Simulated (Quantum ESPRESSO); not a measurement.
# Angle-resolved view of monolayer ScCl, part 10 of 12

Aim: the bands that angle-resolved photoemission would see on monolayer ScCl, and the vacuum level.

Quantum ESPRESSO 7.5; DFT, PBEsol, plane waves, ultrasoft GBRV pseudopotentials, scalar-relativistic.

So far, work function, upper face (eV): step 5 (planar potential and vacuum level) 4.49; step 9 (another cell) 4.66.

## 13. Constant-energy maps

The bands are solved at chosen points on the fixed potential, and their plane-wave coefficients give each state's share by layer.

Input file bands.in:

```
&control
  calculation = 'bands'
  prefix = 'pes'
  outdir = './tmp'
  pseudo_dir = './pp'
  verbosity = 'high'
/
&system
  ibrav = 0
  nat = 4
  ntyp = 2
  ecutwfc = 40.0
  ecutrho = 200.0
  occupations = 'smearing'
  nbnd = 26
  smearing = 'fd'
  degauss = 0.00147
/
&electrons
  conv_thr = 2.4e-08
  mixing_beta = 0.3
  electron_maxstep = 120
  mixing_mode = 'local-TF'
  diago_full_acc = .true.
/
ATOMIC_SPECIES
Cl 35.4500 cl_pbesol_v1.4.uspp.F.UPF
Sc 44.9559 sc_pbesol_v1.uspp.F.UPF
CELL_PARAMETERS angstrom
 3.410542070 -0.000000000 0.000000000
 -1.705271030 2.953616070 0.000000000
 0.000000000 0.000000000 20.801412000
ATOMIC_POSITIONS crystal
Cl 0.333333330 0.666666670 0.637099900
Sc 0.000000000 0.000000000 0.560257410
Sc 0.666666670 0.333333330 0.439742590
Cl 0.333333330 0.666666670 0.362900100
K_POINTS crystal
82
 0.29706800 -0.25729100 0.00000000 1
 0.38493450 -0.30122420 0.00000000 1
 0.47280100 -0.34515750 0.00000000 1
 -0.43933250 -0.38909070 0.00000000 1
 -0.35146600 -0.43302400 0.00000000 1
 -0.26359950 -0.47695720 0.00000000 1
 ! [... 74 more points ...]
 -0.08786650 0.04393320 0.00000000 1
 0.00000000 0.00000000 0.00000000 1
```

Started as:

```sh
$ OMP_NUM_THREADS=1 mpirun -n 4 pw.x -nk 4 -in bands.in > bands.out
```

Output:

```text
[banner, memory and clock lines left out]
Program PWSCF v.7.5 starts

          URL

     Atomic positions and unit cell read from directory:
     ./tmp/pes.save/

     Message from routine setup:
     using ibrav=0 with symmetry is DISCOURAGED, use correct ibrav instead

     G-vector sticks info

     bravais-lattice index     =            0
     lattice parameter (alat)  =       6.4450  a.u.
     unit-cell volume          =    1414.0569 (a.u.)^3
     number of atoms/cell      =            4
     number of atomic types    =            2
     number of electrons       =        36.00
     number of Kohn-Sham states=           26
     kinetic-energy cutoff     =      40.0000  Ry
     charge density cutoff     =     200.0000  Ry
     Exchange-correlation= SLA  PW   PSX  PSC
                           (   1   4  10   8   0   0   0)

     celldm(1)=   6.444990  celldm(2)=   0.000000  celldm(3)=   0.000000
     celldm(4)=   0.000000  celldm(5)=   0.000000  celldm(6)=   0.000000

     crystal axes: (cart. coord. in units of alat)
               a(1) = (   1.000000  -0.000000   0.000000 )
               a(2) = (  -0.500000   0.866025   0.000000 )
               a(3) = (   0.000000   0.000000   6.099151 )

     reciprocal axes: (cart. coord. in units 2 pi/alat)
               b(1) = (  1.000000  0.577350 -0.000000 )
               b(2) = (  0.000000  1.154701 -0.000000 )
               b(3) = ( -0.000000 -0.000000  0.163957 )

     PseudoPot. # 1 for Cl read from file:
     ./pp/cl_pbesol_v1.4.uspp.F.UPF
     Pseudo is Ultrasoft + core correction, Zval =  7.0
     Generated by new atomic code, or converted to UPF format
     Using radial grid of  909 points,  6 beta functions with:
                l(1) =   0
                l(2) =   0
                l(3) =   1
                l(4) =   1
                l(5) =   2
                l(6) =   2
     Q(r) pseudized with  8 coefficients,  rinner =    1.300   1.300   1.300
                                                       1.300   1.300

     PseudoPot. # 2 for Sc read from file:
     ./pp/sc_pbesol_v1.uspp.F.UPF
     Pseudo is Ultrasoft + core correction, Zval = 11.0
     Generated by new atomic code, or converted to UPF format
     Using radial grid of  849 points,  6 beta functions with:
                l(1) =   0
                l(2) =   0
                l(3) =   1
                l(4) =   1
                l(5) =   2
                l(6) =   2
     Q(r) pseudized with  6 coefficients,  rinner =    1.200   1.200   1.200
                                                       1.200   1.200

     atomic species   valence    mass     pseudopotential
     Cl                7.00    35.45000     Cl( 1.00)
     Sc               11.00    44.95590     Sc( 1.00)

     12 Sym. Ops., with inversion, found ( 6 have fractional translation)

                                    s                        frac. trans.

      isym =  1     identity

 cryst.   s( 1) = (     1          0          0      )
                  (     0          1          0      )
                  (     0          0          1      )

 cart.    s( 1) = (  1.0000000 -0.0000000  0.0000000 )
                  (  0.0000000  1.0000000  0.0000000 )
                  (  0.0000000  0.0000000  1.0000000 )

      isym =  2     180 deg rotation - cart. axis [1,0,0]

 cryst.   s( 2) = (     1          0          0      )    f =(  0.3333333 )
                  (    -1         -1          0      )       ( -0.3333333 )
                  (     0          0         -1      )       (  0.0000000 )

 cart.    s( 2) = (  1.0000000 -0.0000000  0.0000000 )    f =(  0.5000000 )
                  (  0.0000000 -1.0000000  0.0000000 )       ( -0.2886751 )
                  (  0.0000000  0.0000000 -1.0000000 )       (  0.0000000 )

      isym =  3     120 deg rotation - cryst. axis [0,0,1]

 cryst.   s( 3) = (     0          1          0      )
                  (    -1         -1          0      )
                  (     0          0          1      )

 cart.    s( 3) = ( -0.5000000 -0.8660254  0.0000000 )
                  (  0.8660254 -0.5000000  0.0000000 )
                  (  0.0000000  0.0000000  1.0000000 )

      isym =  4     120 deg rotation - cryst. axis [0,0,-1]

 cryst.   s( 4) = (    -1         -1          0      )
                  (     1          0          0      )
                  (     0          0          1      )

 cart.    s( 4) = ( -0.5000000  0.8660254  0.0000000 )
                  ( -0.8660254 -0.5000000  0.0000000 )
                  (  0.0000000  0.0000000  1.0000000 )

      isym =  5     180 deg rotation - cryst. axis [0,1,0]

 cryst.   s( 5) = (    -1         -1          0      )    f =(  0.3333333 )
                  (     0          1          0      )       ( -0.3333333 )
                  (     0          0         -1      )       (  0.0000000 )

 cart.    s( 5) = ( -0.5000000 -0.8660254  0.0000000 )    f =(  0.5000000 )
                  ( -0.8660254  0.5000000  0.0000000 )       ( -0.2886751 )
                  (  0.0000000  0.0000000 -1.0000000 )       (  0.0000000 )

      isym =  6     180 deg rotation - cryst. axis [1,1,0]

 cryst.   s( 6) = (     0          1          0      )    f =(  0.3333333 )
                  (     1          0          0      )       ( -0.3333333 )
                  (     0          0         -1      )       (  0.0000000 )

 cart.    s( 6) = ( -0.5000000  0.8660254  0.0000000 )    f =(  0.5000000 )
                  (  0.8660254  0.5000000  0.0000000 )       ( -0.2886751 )
                  (  0.0000000  0.0000000 -1.0000000 )       (  0.0000000 )

      isym =  7     inversion

 cryst.   s( 7) = (    -1          0          0      )    f =(  0.3333333 )
                  (     0         -1          0      )       ( -0.3333333 )
                  (     0          0         -1      )       (  0.0000000 )

 cart.    s( 7) = ( -1.0000000  0.0000000  0.0000000 )    f =(  0.5000000 )
                  (  0.0000000 -1.0000000  0.0000000 )       ( -0.2886751 )
                  (  0.0000000  0.0000000 -1.0000000 )       (  0.0000000 )

      isym =  8     inv. 180 deg rotation - cart. axis [1,0,0]

 cryst.   s( 8) = (    -1          0          0      )
                  (     1          1          0      )
                  (     0          0          1      )

 cart.    s( 8) = ( -1.0000000  0.0000000  0.0000000 )
                  (  0.0000000  1.0000000  0.0000000 )
                  (  0.0000000  0.0000000  1.0000000 )

      isym =  9     inv. 120 deg rotation - cryst. axis [0,0,1]

 cryst.   s( 9) = (     0         -1          0      )    f =(  0.3333333 )
                  (     1          1          0      )       ( -0.3333333 )
[...]
Computing kpt #:    21  of    21 on this pool

     ethr =  6.67E-11,  avg # of iterations = 53.3

     End of band structure calculation

          k = 0.2971-0.1256 0.0000 (  6059 PWs)   bands (ev):

   -48.5374 -48.5109 -27.3690 -27.3529 -27.2761 -27.2283 -27.1756 -27.1671
   -15.8760 -15.8718  -4.8025  -4.7557  -4.6136  -4.4546  -3.4103  -3.3892
    -0.5799   0.7468   1.2333   2.1623   2.6566   3.1940   3.4069   3.6563
     3.7754   4.3390

          k = 0.3849-0.1256 0.0000 (  6036 PWs)   bands (ev):

   -48.5292 -48.5085 -27.3925 -27.3811 -27.2866 -27.2407 -27.1914 -27.1732
   -15.7537 -15.7504  -5.2149  -5.1577  -4.4173  -4.3380  -3.6086  -3.5997
    -0.3099   0.6912   0.9906   2.0998   2.8233   3.3865   3.5865   4.0624
     4.1173   4.3933

          k = 0.4728-0.1256 0.0000 (  6011 PWs)   bands (ev):

   -48.5220 -48.5074 -27.4159 -27.3991 -27.2884 -27.2478 -27.2082 -27.1814
   -15.6550 -15.6526  -5.4486  -5.4141  -4.2795  -4.2374  -3.8664  -3.8512
     0.0121   0.6689   0.8057   2.1414   2.9149   3.5836   3.7708   4.2997
     4.3417   4.5349

          k =-0.4393-0.7029 0.0000 (  6012 PWs)   bands (ev):

   -48.5171 -48.5076 -27.4214 -27.3997 -27.3041 -27.2564 -27.2131 -27.1889
   -15.5976 -15.5970  -5.4822  -5.4715  -4.2279  -4.1921  -4.1246  -4.1023
     0.2811   0.6441   0.7163   2.2919   2.9471   3.7422   3.9228   4.1975
     4.3040   4.6723

          k =-0.3515-0.7029 0.0000 (  6014 PWs)   bands (ev):

   -48.5160 -48.5078 -27.4100 -27.3877 -27.3229 -27.2686 -27.2153 -27.1878
   -15.5871 -15.5866  -5.3684  -5.3609  -4.3633  -4.3463  -4.1845  -4.1507
     0.2859   0.6875   0.7470   2.5389   2.9637   3.5071   3.8262   4.1604
     4.2686   4.7581

          k =-0.2636-0.7029 0.0000 (  6006 PWs)   bands (ev):

   -48.5184 -48.5075 -27.3966 -27.3829 -27.3279 -27.2625 -27.2231 -27.1811
[...]
4.3225   4.6886

          k =-0.1757 0.4518 0.0000 (  6021 PWs)   bands (ev):

[...]
4.3474   4.5531

          k =-0.0879 0.4518 0.0000 (  6025 PWs)   bands (ev):

[...]
4.2679   4.4801

          k = 0.0000 0.4518 0.0000 (  6032 PWs)   bands (ev):

[...]
4.1351   4.4923

          k = 0.2971-0.0377 0.0000 (  6076 PWs)   bands (ev):

[...]
3.7660   4.1794

          k = 0.3849-0.0377 0.0000 (  6037 PWs)   bands (ev):

[...]
4.1461   4.2856

          k = 0.4728-0.0377 0.0000 (  6012 PWs)   bands (ev):

[...]
4.3388   4.5404

          k =-0.4393-0.6151 0.0000 (  6025 PWs)   bands (ev):

[...]
4.2677   4.7925

          k =-0.3515-0.6151 0.0000 (  6038 PWs)   bands (ev):

[...]
4.1526   4.9724

          k =-0.2636-0.6151 0.0000 (  6018 PWs)   bands (ev):

[...]
k =-0.1757-0.6151 0.0000 (  6019 PWs)   bands (ev):

[...]
k =-0.0879-0.6151 0.0000 (  6010 PWs)   bands (ev):

[...]
k = 0.0000 0.5396 0.0000 (  6020 PWs)   bands (ev):

[...]
k = 0.2971 0.0502 0.0000 (  6076 PWs)   bands (ev):

[...]
k = 0.3849 0.0502 0.0000 (  6041 PWs)   bands (ev):

[...]
k = 0.4728 0.0502 0.0000 (  6014 PWs)   bands (ev):

[...]
k =-0.4393-0.5272 0.0000 (  6019 PWs)   bands (ev):

[...]
k =-0.3515-0.5272 0.0000 (  6036 PWs)   bands (ev):

[...]
k =-0.2636-0.5272 0.0000 (  6025 PWs)   bands (ev):

[...]
k =-0.1757-0.5272 0.0000 (  6024 PWs)   bands (ev):

[...]
k =-0.0879-0.5272 0.0000 (  6008 PWs)   bands (ev):

[...]
k = 0.0000-0.5272 0.0000 (  6026 PWs)   bands (ev):

[...]
k =-0.3849 0.0502 0.0000 (  6041 PWs)   bands (ev):

[...]
k = 0.2971 0.1380 0.0000 (  6055 PWs)   bands (ev):

[...]
k = 0.3849 0.1380 0.0000 (  6032 PWs)   bands (ev):

[...]
k = 0.4728 0.1380 0.0000 (  6021 PWs)   bands (ev):

[...]
k =-0.4393-0.4393 0.0000 (  6006 PWs)   bands (ev):

[...]
k =-0.3515-0.4393 0.0000 (  6021 PWs)   bands (ev):

[...]
k =-0.2636-0.4393 0.0000 (  6003 PWs)   bands (ev):

[...]
k = 0.0000-0.4393 0.0000 (  6027 PWs)   bands (ev):

[...]
k = 0.2971 0.2259 0.0000 (  6047 PWs)   bands (ev):

[...]
k = 0.3849 0.2259 0.0000 (  6028 PWs)   bands (ev):

[...]
k = 0.4728 0.2259 0.0000 (  6016 PWs)   bands (ev):

[...]
k = 0.0000-0.3515 0.0000 (  6045 PWs)   bands (ev):

[...]
k = 0.2971 0.3138 0.0000 (  6036 PWs)   bands (ev):

[...]
k = 0.3849 0.3138 0.0000 (  6017 PWs)   bands (ev):

[...]
k = 0.4728 0.3138 0.0000 (  6015 PWs)   bands (ev):

[...]
k = 0.0000-0.2636 0.0000 (  6087 PWs)   bands (ev):

[...]
k = 0.2971 0.4016 0.0000 (  6008 PWs)   bands (ev):

[...]
k = 0.3849 0.4016 0.0000 (  6019 PWs)   bands (ev):

[...]
k = 0.4728 0.4016 0.0000 (  6009 PWs)   bands (ev):

[...]
k = 0.0000-0.1757 0.0000 (  6073 PWs)   bands (ev):

[...]
k = 0.2971 0.4895 0.0000 (  6020 PWs)   bands (ev):

[...]
k = 0.3849 0.4895 0.0000 (  6030 PWs)   bands (ev):

[...]
k = 0.4728 0.4895 0.0000 (  6015 PWs)   bands (ev):

[...]
k =-0.4393-0.0879 0.0000 (  6034 PWs)   bands (ev):

[...]
k =-0.3515-0.0879 0.0000 (  6056 PWs)   bands (ev):

[...]
k =-0.2636-0.0879 0.0000 (  6072 PWs)   bands (ev):

[...]
k =-0.1757-0.0879 0.0000 (  6089 PWs)   bands (ev):

[...]
k =-0.0879-0.0879 0.0000 (  6077 PWs)   bands (ev):

[...]
k = 0.0000-0.0879 0.0000 (  6089 PWs)   bands (ev):

[...]
k = 0.2971 0.5774 0.0000 (  6036 PWs)   bands (ev):

[...]
k = 0.3849 0.5774 0.0000 (  6024 PWs)   bands (ev):

[...]
4.1702   4.9547

          k = 0.4728 0.5774 0.0000 (  6008 PWs)   bands (ev):

[...]
4.3175   4.7020

          k =-0.4393-0.0000 0.0000 (  6017 PWs)   bands (ev):

[...]
4.2864   4.4476

          k =-0.3515 0.0000 0.0000 (  6041 PWs)   bands (ev):

[...]
4.0223   4.2019

          k =-0.2636-0.0000 0.0000 (  6071 PWs)   bands (ev):

[...]
3.6006   4.1534

          k =-0.1757 0.0000 0.0000 (  6091 PWs)   bands (ev):

[...]
-16.0917 -16.0802  -5.0229  -4.7840  -3.7788  -3.7019  -3.2005  -3.1756
    -0.8989   0.8439   1.8150   2.3715   2.5066   2.7112   3.0011   3.2509
     3.3360   4.1057

          k =-0.0879-0.0000 0.0000 (  6079 PWs)   bands (ev):

   -48.5564 -48.5188 -27.4066 -27.2236 -27.1949 -27.1748 -27.1636 -27.1528
   -16.1772 -16.1612  -5.1955  -4.9025  -3.2586  -3.2447  -3.0931  -3.0651
    -1.0609   0.8548   2.1356   2.2985   2.4299   2.7971   2.8785   3.1081
     3.1786   4.0163

          k = 0.0000 0.0000 0.0000 (  6091 PWs)   bands (ev):

   -48.5583 -48.5197 -27.4119 -27.1950 -27.1906 -27.1906 -27.1506 -27.1506
   -16.2076 -16.1899  -5.2581  -4.9463  -3.0607  -3.0607  -3.0299  -3.0299
    -1.1432   0.8490   2.2837   2.2837   2.3807   2.8328   2.8328   3.1064
     3.1064   4.0894

     XML data file, pseudopotentials, collected wavefunctions

                                        0.00s GPU  (    1131 calls)
```

It took 48 s on 4 MPI ranks of Intel Xeon 6975P-C (Granite Rapids), shared host; 3.2 min of CPU time.

A(k, E = -0.30 eV), top over kx and ky. Zero: Fermi level; centre [0, 0, 0]; axes [1, 0, 0], [0, 1, 0].

Values in eV⁻¹, 12 rows by 16 columns, each cell a mean:
```
0.104 0.148 0.189 0.228 0.201 0.164 0.208 0.287 0.287 0.208 0.164 0.201 0.228 0.189 0.148 0.104
0.088 0.110 0.135 0.192 0.233 0.217 0.274 0.371 0.371 0.274 0.217 0.233 0.192 0.135 0.110 0.088
0.120 0.188 0.248 0.264 0.187 0.138 0.167 0.228 0.228 0.167 0.138 0.187 0.264 0.248 0.188 0.120
0.157 0.294 0.394 0.340 0.192 0.113 0.099 0.106 0.106 0.099 0.113 0.192 0.340 0.394 0.294 0.157
0.151 0.271 0.327 0.266 0.164 0.099 0.075 0.070 0.070 0.075 0.099 0.164 0.266 0.327 0.271 0.151
0.204 0.230 0.159 0.126 0.101 0.076 0.065 0.064 0.064 0.065 0.076 0.101 0.126 0.159 0.230 0.204
0.204 0.230 0.159 0.126 0.101 0.076 0.065 0.064 0.064 0.065 0.076 0.101 0.126 0.159 0.230 0.204
0.151 0.271 0.327 0.266 0.164 0.099 0.075 0.070 0.070 0.075 0.099 0.164 0.266 0.327 0.271 0.151
0.157 0.294 0.394 0.340 0.192 0.113 0.099 0.106 0.106 0.099 0.113 0.192 0.340 0.394 0.294 0.157
0.120 0.188 0.248 0.264 0.187 0.138 0.167 0.228 0.228 0.167 0.138 0.187 0.264 0.248 0.188 0.120
0.088 0.110 0.135 0.192 0.233 0.217 0.274 0.371 0.371 0.274 0.217 0.233 0.192 0.135 0.110 0.088
0.104 0.148 0.189 0.228 0.201 0.164 0.208 0.287 0.287 0.208 0.164 0.201 0.228 0.189 0.148 0.104
```
Columns: kx (Å⁻¹) from -1.29 to 1.29; rows upwards: ky (Å⁻¹) from -1.29 to 1.29.

A(k, E = -0.80 eV), top over kx and ky. Zero: Fermi level; centre [0, 0, 0]; axes [1, 0, 0], [0, 1, 0].

Ten even steps from '0' (0.018 eV⁻¹) to '9' (0.204 eV⁻¹):
```
02921398689312920
01911124542111910
01911124642111910
12922596569522921
15638511111583651
49475100000157494
72392000000029327
11361000000016311
11351000000015311
11361000000016311
72392000000029327
49475100000157494
15638511111583651
12922596569522921
01911124642111910
01911124542111910
02921398689312920
```
Columns: kx (Å⁻¹) from -1.29 to 1.29; rows upwards: ky (Å⁻¹) from -1.29 to 1.29.

Levels are drawn here with a half width of 0.15 eV, so heights of A(k,E) don't compare between steps with other widths.

In the map at -0.30 eV the intensity peaks 1.09 Å⁻¹ from the map's centre (the map runs past the first zone), and 68 % of the points pass 30 % of that peak; the grid step of 0.16 Å⁻¹ is coarse against sharp contours.

(Continued in part 11 of 12.)

[Logs are printed without paths, hosts, clocks, repeated set-up lines and the standing remarks that a program may print on its own settings, such as how far it seeks lower states.]

[Hosts, paths, dates, database ids (printed as entryN), source tags and the programs' standing remarks are cut or masked in the printed files.]

[Maps of the electrostatic potential energy from the unnamed code leave out the sawtooth potential of an applied field or a dipole correction, so their vacuum need not be flat; work functions include it.]
